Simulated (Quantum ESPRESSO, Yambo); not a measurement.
# ZrS2 (P-3m1): Bethe-Salpeter spectra with Yambo, part 2 of 4

Aim: the absorption spectrum of ZrS2 (P-3m1) with electron-hole interaction, and what each part of the kernel does.

Quantum ESPRESSO 7.5 and Yambo 5.3.0; PBE and many-body steps on it, plane waves. Known limits of the many-body steps: not at the basis limit; no spin-orbit coupling; bindings not settled in the k mesh.

So far. Step 4 (Screening and self-energy, 6×6×4 mesh, 117 bands …): The gap on the mesh goes from 1.07 eV to 2.13 eV, a correction of +1.06 eV. Step 5 (Empty states on the mesh, 6×6×4 mesh, 28 bands): On this mesh the gap is 1.069 eV.

**7. Excitons**

Optical absorption needs the electron-hole interaction, solved here in a basis of vertical transitions on the mesh.

This step: Bethe-Salpeter equation on PBE with a scissors shift, plane waves, norm-conserving pseudopotentials.

bse3.in reads:

```
optics
bss
bse
em1s
dipoles
rim_cut
RandQpts= 1000000
RandGvec= 1 RL
Chimod= "HARTREE"
BSKmod= "SEX"
BSEmod= "resonant"
BSSmod= "d"
BSENGexx= 20 Ry
BSENGBlk= 4 Ry
% BSEQptR
 1 | 1 |
%
% BSEBands
 10 | 15 |
%
% BEnRange
 0 | 5 | eV
%
% BDmRange
 0.1 | 0.1 | eV
%
BEnSteps= 101
% BLongDir
 1 | 0 | 0 |
%
% BndsRnXs
 5 | 28 |
%
NGsBlkXs= 4 Ry
% LongDrXs
 1 | 1 | 1 |
%
% KfnQP_E
 1.254 | 1.0 | 1.0 |
%
WRbsWF
FFTGvecs= 30 Ry
```

Run with:

```console
OMP_NUM_THREADS=1 mpirun -n 4 yambo -F bse3.in -J bse3 -C bse3 > bse3.log
```

Log:

```text
 Yambo, version 5.3.0

 [02] CORE Variables Setup
 =========================

  [... cell, symmetries and grids as in the set-up ...]

  [02.05] Energies & Occupations
  ==============================

  [X] === General ===
  [X] Electronic Temperature                        :  0.000000  0.000000 [eV K]
  [X] Bosonic    Temperature                        :  0.000000  0.000000 [eV K]
  [X] Finite Temperature mode                       : no
  [X] El. density                                   :  0.33666E+24 [cm-3]
  [X] Fermi Level                                   :  6.440968 [eV]

  [X] === Gaps and Widths ===
  [X] Conduction Band Min                           :  1.069430 [eV]
  [X] Valence Band Max                              :  0.000000 [eV]
  [X] Filled Bands                                  :  12
  [X] Empty Bands                                   :  13  28
  [X] Direct Gap                                    :  1.627830 [eV]
  [X] Direct Gap localized at k                     :  1
  [X] Indirect Gap                                  :  1.069430 [eV]
  [X] Indirect Gap between kpts                     :   1  12
  [X] Last valence band width                       :  1.702107 [eV]
  [X] 1st conduction band width                     :  1.263477 [eV]

 [03] Transferred momenta grid and indexing
 ==========================================

 [BZ sampling] Q-grid is User defined and/or read from the database

 IBZ Q-points                                      :  24
 BZ  Q-points                                      :  144

 K/Q-points units:
 rlu = crystal or reduced units; cc = cartesian coordinates; iku = interal k-units

 Q [ 1]         [rlu]:  0.000000  0.000000  0.000000
 Q [ 2]         [rlu]:  0.000000  0.000000  0.250000
 Q [ 3]         [rlu]:  0.000000  0.000000 -0.500000
 Q [ 4]         [rlu]: -0.94945E-18  0.16667       0.0000
 Q [ 5]         [rlu]: -0.94945E-18  0.16667      0.25000
 Q [ 6]         [rlu]: -0.94945E-18  0.16667     -0.50000
 Q [ 7]         [rlu]: -0.18989E-17  0.33333       0.0000
 Q [ 8]         [rlu]: -0.18989E-17  0.33333      0.25000
 Q [ 9]         [rlu]: -0.18989E-17  0.33333     -0.50000
 Q [10]         [rlu]:  0.28483E-17 -0.50000       0.0000
     [... 12 further rows ...]
 Q [23]         [rlu]: -0.18989E-17  0.33333     -0.25000
 Q [24]         [rlu]: -0.166667  0.500000 -0.250000

  [03.01] X + BSE indexes
  =======================

   [03.01.01] Sigma indexes
   ========================

 [04] Coloumb potential Random Integration (RIM)
 ===============================================

  [04.01] RIM initialization
  ==========================

  * Diagonal components only detected *

  8 x (sBL volume)        :  0.028645 [a.u.]
  sBZ random points       :  1000000
  Points outside the sBZ  :   7980387
  RL volume               :  0.515608 [a.u.]
  Integrated volume       :  0.516875 [a.u.]

  [04.02] RIM integrals
  =====================

  Gamma point sphere radius             :  0.055501 [a.u.]
  Points outside the sphere             :   800066
  [Int_sBZ(q=0) 1/q^2]*(Vol_sBZ)^(-1/3) =:  7.696735
                                 should be <:  7.795600

  Summary of Coulomb integrals for non-metallic bands |Q|[au] RIM/Bare

  Q [1] 0.100000E-4 0.987318 * Q [2] 0.137596 0.989928
  Q [4] 0.173344 1.086767 * Q [5] 0.221317 1.046913
  Q [22] 0.221317 1.047704 * Q [3] 0.275193 1.007135
  Q [13] 0.300241 1.031243 * Q [6] 0.325237 1.014072
  Q [14] 0.330269 1.023796 * Q [7] 0.346689 1.023817
  Q [23] 0.372996 1.019603 * Q [8] 0.372996 1.019297
[...]
Q [18] 0.534854 1.009849 * Q [11] 0.537929 1.011170
  Q [12] 0.588359 1.009100 * Q [19] 0.600483 1.009522
  Q [20] 0.616046 1.008866 * Q [21] 0.660538 1.007649

 [05] External/Internal QP corrections
 =====================================

 [QP_apply] Action to be applied: USER defined scissor

  [05.01]  QP corrections report
  ==============================

  [K+QP] === General ===
  [K+QP] Electronic Temperature                     :  0.000000  0.000000 [eV K]
[...]
[K+QP] Empty Bands                                :  13  28
  [K+QP] Direct Gap                                 :  2.881830 [eV]
  [K+QP] Direct Gap localized at k                  :  1
  [K+QP] Indirect Gap                               :  2.323430 [eV]
  [K+QP] Indirect Gap between kpts                  :   1  12
  [K+QP] Last valence band width                    :  1.702107 [eV]
  [K+QP] 1st conduction band width                  :  1.263477 [eV]

  [coarse-grid] Minimum Bare Gap        [ev]:  1.069430
  [coarse-grid] Minimum Gap Correction  [ev]:  1.254000

  Eqp @ K [ 1]
  -48.96003 -27.01775 -26.86983 -26.86983 -12.52645 -11.13167  -4.15692  -2.72686
  -2.726864 -0.041589 -0.041589  0.000000  2.881830  2.881830  3.723914  6.296210
    6.29621   7.06689   7.19984  10.87308  10.87308  13.01104  14.08289  15.19628
  Eqp @ K [ 2]
  -48.96003 -27.01790 -26.86971 -26.86971 -12.44376 -11.26451  -3.79719  -2.71337
  -2.713367 -0.726711 -0.090583 -0.090583  2.869156  2.869157  3.929435  6.434908
    6.43491   7.34463   7.77508  10.96438  10.96438  11.57094  14.29008  14.29008
  Eqp @ K [ 3]
[...]
Eqp @ K [ 4]
[...]
Eqp @ K [ 5]
[...]
Eqp @ K [ 6]
[...]
Eqp @ K [ 7]
[...]
Eqp @ K [ 8]
[...]
Eqp @ K [ 9]
[...]
-2.832810 -2.140464 -1.545769 -0.418182  3.232976  3.753279  4.623625  5.730748
     [... 21 further rows ...]
  -2.348608 -2.035191 -1.862049 -1.238014  3.189312  4.160714  4.660973  6.209964
    7.34787   8.49032   9.88250  10.77598  10.93865  11.42479  12.37377  13.19574

 [06] Dipoles
 ============

  [06.01] Setup: observables and procedures
  =========================================

  [WARNING] [x,Vnl] slows the Dipoles computation. To neglect it rename the ns.kb_pp file

  [WARNING] [r,Vnl^pseudo] included in position and velocity dipoles.

  [WARNING] In case H contains other non local terms, these are neglected

 [07] Static Dielectric Matrix
 =============================

 [WR./bse3//ndb.em1s]------------------------------------------------------------
  Brillouin Zone Q/K grids (IBZ/BZ)                :   24  144   24  144
  RL vectors                                       :  1327 [WF]
  Coulomb cutoff potential                         : none
  Electronic Temperature                           :  0.000000 [K]
  Bosonic    Temperature                           :  0.000000 [K]
  Static diel. fun.  energies                      : Perdew, Burke & Ernzerhof(X)+Perdew, Burke & Ernzerhof(C)
  wavefunctions                                    : Perdew, Burke & Ernzerhof(X)+Perdew, Burke & Ernzerhof(C)
  Global Gauge                                     : length
  X matrix size                                    :   73
  X band range                                     :   5  28
  X e/h energy range                               : -1.000000 -1.000000 [eV]
  X Time ordering                                  : T
  X Hxc Kernel                                     : HARTREE
  X Drude frequency                                :  0.000000  0.000000
  X poles                                          :  100.0000 [o/o]
  RL vectors in the sum                            :  1327
  [r,Vnl] included                                 : yes
  Field direction                                  :  0.577350E-5  0.577350E-5  0.577350E-5
  BZ energy Double Grid                            : no
  BZ energy DbGd points                            : 0
  BZ Q point size factor                           : -1.000000
  X Optical Averaged directions                    : none

 [08] Bethe Salpeter Equation driver
 ===================================

  [08.01] Bethe Salpeter Equation @q1
  ===================================

   [08.01.01] Transition pre-analysis @q1
   ======================================

   [08.01.02] Transition Groups build-up @q1
   =========================================

   [BSK] Transition groups (total):   48
   [BSK] Size (resonant):  1296
   [BSK]         (total):  1296
   [BSK] N. of matrices :  1

   [08.01.03] Loading Dipoles @q1
   ==============================

   [08.01.04] Independent Particles properties @q1
   ===============================================

   ==========================================================

   [BSE] Exchange components :   713
   [BSE] Correlation components :    73   451

    [08.01.05.01] Screened interaction header I/O
    =============================================

    [08.01.05.02] Main kernel loop
    ==============================

    [08.01.05.03] Wave-Function Phases
    ==================================

    [BSE] WF phases found       :  76.38889 [o/o]

   [08.01.06] BSE solver(s) @q1
   ============================

   [08.01.07] Diago Solver @q1
   ===========================

 [11] Game Over & Game summary
```

The job ended (4 MPI ranks of Arm Neoverse V1, shared host).

Numbers from this step:

```
transitions in the window                                      : 1296
direct gap of the transition levels                            : 2.882 eV
lowest state                                                   : 2.580 eV
first strong exciton (over a fiftieth of the strongest listed) : 2.602 eV
binding of the lowest state below the direct gap               : 0.3021 eV
Coulomb term of one mesh cell                                  : 0.2011 eV
```

The binding is 1.5 times the screened Coulomb term of one mesh cell (0.20 eV), so it is not shown settled.

The lowest state lies at 2.580 eV, 0.302 eV under the direct gap.

Lines within 3 meV are set at the lowest of them, and the highest group, which the list may cut short, is left out. Exciton lines, with heights relative to the strongest:

```csv
position (eV),lines merged,"strength, relative"
2.580,1,0.0
2.602,2,100
2.606,1,0.0
2.635,2,6.6
2.724,1,0.0
2.731,2,0.0
2.737,2,1.7
2.765,1,0.0
2.803,2,5.9
2.810,4,1.5
2.816,4,0.0
```

The ε₂ has structure finer than the step of the table below, so its rows give means over 0.2 eV, whole bins alone (the curve runs from 0 to 5 eV). Peaks (eV: height): BSE 2.60: 23.8, 3.15: 32.7, 4.95: 9.27; no electron-hole interaction 2.95: 15.9, 3.55: 37.2.

Field along x; broadening 0.1 eV; transition window only. Limits: finite bands, cutoff and mesh; no spin-orbit coupling; exciton not shown settled in the k mesh. The ε₂ by photon energy; means over each step:

```csv
photon energy (eV),BSE,no electron-hole interaction
0.2,0.117,0.0844
0.4,0.135,0.0954
0.6,0.159,0.109
0.8,0.189,0.126
1.0,0.230,0.147
1.2,0.286,0.174
1.4,0.367,0.210
1.6,0.491,0.260
1.8,0.700,0.331
2.0,1.10,0.439
2.2,2.08,0.621
2.4,6.17,0.974
2.6,19.4,1.90
2.8,14.6,6.36
3.0,28.6,13.4
3.2,25.4,9.49
3.4,9.97,20.7
3.6,5.44,32.5
3.8,3.88,15.7
4.0,2.10,7.27
4.2,1.68,4.51
4.4,2.67,2.60
4.6,3.78,2.17
4.8,6.42,3.44
```

**8. Triplet (no exchange term)**

bse4.in, as its differences from bse3.in of step 7:

```diff
@@ -12,3 +12,3 @@
 BSSmod= "d"
-BSENGexx= 20 Ry
+BSENGexx= 1 RL
 BSENGBlk= 4 Ry
```

Run with:

```console
OMP_NUM_THREADS=1 mpirun -n 4 yambo -F bse4.in -J bse4,bse3_W -C bse4 > bse4.log
```

Log:

```text
 Yambo, version 5.3.0

 [02] CORE Variables Setup
 =========================

  [... cell, symmetries and grids as in the set-up ...]

  [02.05] Energies & Occupations
  ==============================

  [X] === General ===
  [X] Electronic Temperature                        :  0.000000  0.000000 [eV K]
  [X] Bosonic    Temperature                        :  0.000000  0.000000 [eV K]
  [X] Finite Temperature mode                       : no
  [X] El. density                                   :  0.33666E+24 [cm-3]
  [X] Fermi Level                                   :  6.440968 [eV]

  [X] === Gaps and Widths ===
  [X] Conduction Band Min                           :  1.069430 [eV]
  [X] Valence Band Max                              :  0.000000 [eV]
  [X] Filled Bands                                  :  12
  [X] Empty Bands                                   :  13  28
  [X] Direct Gap                                    :  1.627830 [eV]
  [X] Direct Gap localized at k                     :  1
  [X] Indirect Gap                                  :  1.069430 [eV]
  [X] Indirect Gap between kpts                     :   1  12
  [X] Last valence band width                       :  1.702107 [eV]
  [X] 1st conduction band width                     :  1.263477 [eV]

 [03] Transferred momenta grid and indexing
 ==========================================

 IBZ Q-points                                      :  24
 BZ  Q-points                                      :  144

 K/Q-points units:
 rlu = crystal or reduced units; cc = cartesian coordinates; iku = interal k-units

 Q [ 1]         [rlu]:  0.000000  0.000000  0.000000
 Q [ 2]         [rlu]:  0.000000  0.000000  0.250000
 Q [ 3]         [rlu]:  0.000000  0.000000 -0.500000
[...]
[K+QP] Fermi Level                                :  0.000000 [eV]

  [K+QP] === Gaps and Widths ===
  [K+QP] Conduction Band Min                        :  2.323430 [eV]
  [K+QP] Valence Band Max                           :  0.000000 [eV]
  [K+QP] Filled Bands                               :  12
  [K+QP] Empty Bands                                :  13  28
  [K+QP] Direct Gap                                 :  2.881830 [eV]
  [K+QP] Direct Gap localized at k                  :  1
  [K+QP] Indirect Gap                               :  2.323430 [eV]
  [K+QP] Indirect Gap between kpts                  :   1  12
  [K+QP] Last valence band width                    :  1.702107 [eV]
  [K+QP] 1st conduction band width                  :  1.263477 [eV]

  [coarse-grid] Minimum Bare Gap        [ev]:  1.069430
  [coarse-grid] Minimum Gap Correction  [ev]:  1.254000

  Eqp @ K [ 1]
  -48.96003 -27.01775 -26.86983 -26.86983 -12.52645 -11.13167  -4.15692  -2.72686
  -2.726864 -0.041589 -0.041589  0.000000  2.881830  2.881830  3.723914  6.296210
    6.29621   7.06689   7.19984  10.87308  10.87308  13.01104  14.08289  15.19628
  Eqp @ K [ 2]
[...]
Eqp @ K [ 3]
[...]
Eqp @ K [ 8]
[...]
Eqp @ K [ 9]
[...]
[... 21 further rows ...]
  -2.348608 -2.035191 -1.862049 -1.238014  3.189312  4.160714  4.660973  6.209964
    7.34787   8.49032   9.88250  10.77598  10.93865  11.42479  12.37377  13.19574

 [06] Dipoles
 ============

  [06.01] Setup: observables and procedures
  =========================================

  [WARNING] [r,Vnl^pseudo] included in position and velocity dipoles.

  [WARNING] In case H contains other non local terms, these are neglected

 [07] Static Dielectric Matrix
 =============================

    [08.01.05.02] Main kernel loop
    ==============================

    [08.01.05.03] Wave-Function Phases
    ==================================

    [BSE] WF phases found       :  76.38889 [o/o]

   [08.01.06] BSE solver(s) @q1
   ============================

   [08.01.07] Diago Solver @q1
   ===========================

 [11] Game Over & Game summary
```

The lowest triplet lies at 2.568 eV; without spin-orbit coupling triplets are dark, so no spectrum is read.

**9. Empty states on the mesh, 9×9×6 mesh, 28 bands**

This step: Quantum ESPRESSO 7.5; DFT, PBE, plane waves, norm-conserving pseudopotentials.

pw.in reads:

```
&control
  calculation = 'nscf'
  prefix = 'x'
  outdir = 'o'
  pseudo_dir = 'pseudo'
/
&system
  ibrav = 0
  nat = 3
  ntyp = 2
  ecutwfc = 58.0
  nbnd = 28
  force_symmorphic = .true.
/
&electrons
  conv_thr = 1e-9
  electron_maxstep = 80
  diago_full_acc = .true.
  diago_thr_init = 5e-6
/
ATOMIC_SPECIES
  Zr 91.224 Zr.upf
  S 32.06 S.upf
CELL_PARAMETERS angstrom
  3.6913825498 0.0000000000 0.0000000000
  -1.8456912749 3.1968310632 0.0000000000
  0.0000000000 0.0000000000 6.0410770100
ATOMIC_POSITIONS crystal
  Zr 0.0000000000 0.0000000000 0.0000000000
  S 0.6666666667 0.3333333333 0.7620900300
  S 0.3333333333 0.6666666667 0.2379099700
K_POINTS automatic
  9 9 6 0 0 0
```

Run with:

```console
OMP_NUM_THREADS=1 mpirun -n 4 pw.x -nk 4 -in pw.in > pw.out
```

Log:

```text
[banner, memory and clock lines left out]
Program PWSCF v.7.5 starts

     Atomic positions and unit cell read from directory:
     o/x.save/

     Message from routine setup:
     using ibrav=0 with symmetry is DISCOURAGED, use correct ibrav instead

     G-vector sticks info

     bravais-lattice index     =            0
     lattice parameter (alat)  =       6.9757  a.u.
     unit-cell volume          =     481.0827 (a.u.)^3
     number of atoms/cell      =            3
     number of atomic types    =            2
     number of electrons       =        24.00
[...]
20.3922  20.3922  20.5843  20.5843

          k = 0.0000 0.0000 0.1018 (  3604 PWs)   bands (ev):

[...]
19.7779  20.0541  20.5982  20.5982

          k = 0.0000 0.0000 0.2037 (  3616 PWs)   bands (ev):

[...]
3.7345   5.3441   6.3262   6.3262   8.0497   8.0497   9.1787  11.6942
    11.6942  12.6389  13.3807  16.1854  16.1854  16.1982  19.1471  19.3015
    19.3016  20.1968  20.1968  20.2012

          k = 0.0000 0.0000-0.3055 (  3616 PWs)   bands (ev):

     [... further k-points ...]

     highest occupied, lowest unoccupied level (ev):     6.4891    7.5394

     XML data file, pseudopotentials, collected wavefunctions
```

Elapsed: 11 s, on 4 MPI ranks; peak memory 0.24 GiB.

This step gave:

- gap: 1.050 eV
- k of the valence top: 0, 0.1111, 0
- k of the conduction bottom: 0, 0.4444, -0.5
- least direct gap: 1.628 eV
- k points computed: 62
- lowest point of the top converged band, above the valence top: 13.64 eV

On this mesh the gap is 1.050 eV.

**10. Conversion and set-up**

This step: Yambo 5.3.0; conversion and set-up on PBE, plane waves, norm-conserving pseudopotentials.

Run with:

```console
(cd o/x.save; p2y > p2y.log; mv SAVE ../..); yambo > setup.log
```

Log:

```text
 Yambo, version 5.3.0

 [02] CORE Variables Setup
 =========================

  [02.01] Unit cells
  ==================

  Cell kind             :  HCP
  Atoms in the cell     :  Zr  S
  number of Zr atoms    :  1
  number of S  atoms    :  2

  List of atomic masses
  Mass of Zr    :  91.22400
  Mass of S     :  32.06000

  List of atomic coordinates    : [cc]
  Zr1       :  0.000000  0.000000  0.000000  order 1
  S1       :  3.487851  2.013712  8.700005  order 2
  S2       : -0.34879E-09   4.0274       2.7160      order 3

[...]
Q [ 1]         [rlu]:  0.000000  0.000000  0.000000
 Q [ 2]         [rlu]:  0.000000  0.000000  0.166667
 Q [ 3]         [rlu]:  0.000000  0.000000  0.333333
[...]
Q [ 8]         [rlu]: -0.63296E-18  0.11111     -0.50000
 Q [ 9]         [rlu]: -0.12659E-17  0.22222       0.0000
 Q [10]         [rlu]: -0.12659E-17  0.22222      0.16667
     [... 38 further rows ...]
 Q [49]         [rlu]: -0.63296E-18  0.11111     -0.16667
 Q [50]         [rlu]: -0.63296E-18  0.11111     -0.33333

 Remaining 12 points informations can be written running with -fatlog

  [03.01] X indexes
  =================

   [03.01.01] Sigma indexes
   ========================

 [06] Game Over & Game summary
```

[end of part 2 of 4]

[Paths, hosts, dates, memory and timing lines, banners, echoed tables and standing remarks are left out of the program output.]

[Logs are printed without paths, hosts, clocks, repeated set-up lines and the standing remarks that a program may print on its own settings, such as how far it seeks lower states.]

[Runs of the session that timed out or met a known fault of the program may be left out.]

[Hosts, paths, dates, database ids (printed as entryN), source tags and the programs' standing remarks are cut or masked in the printed files.]
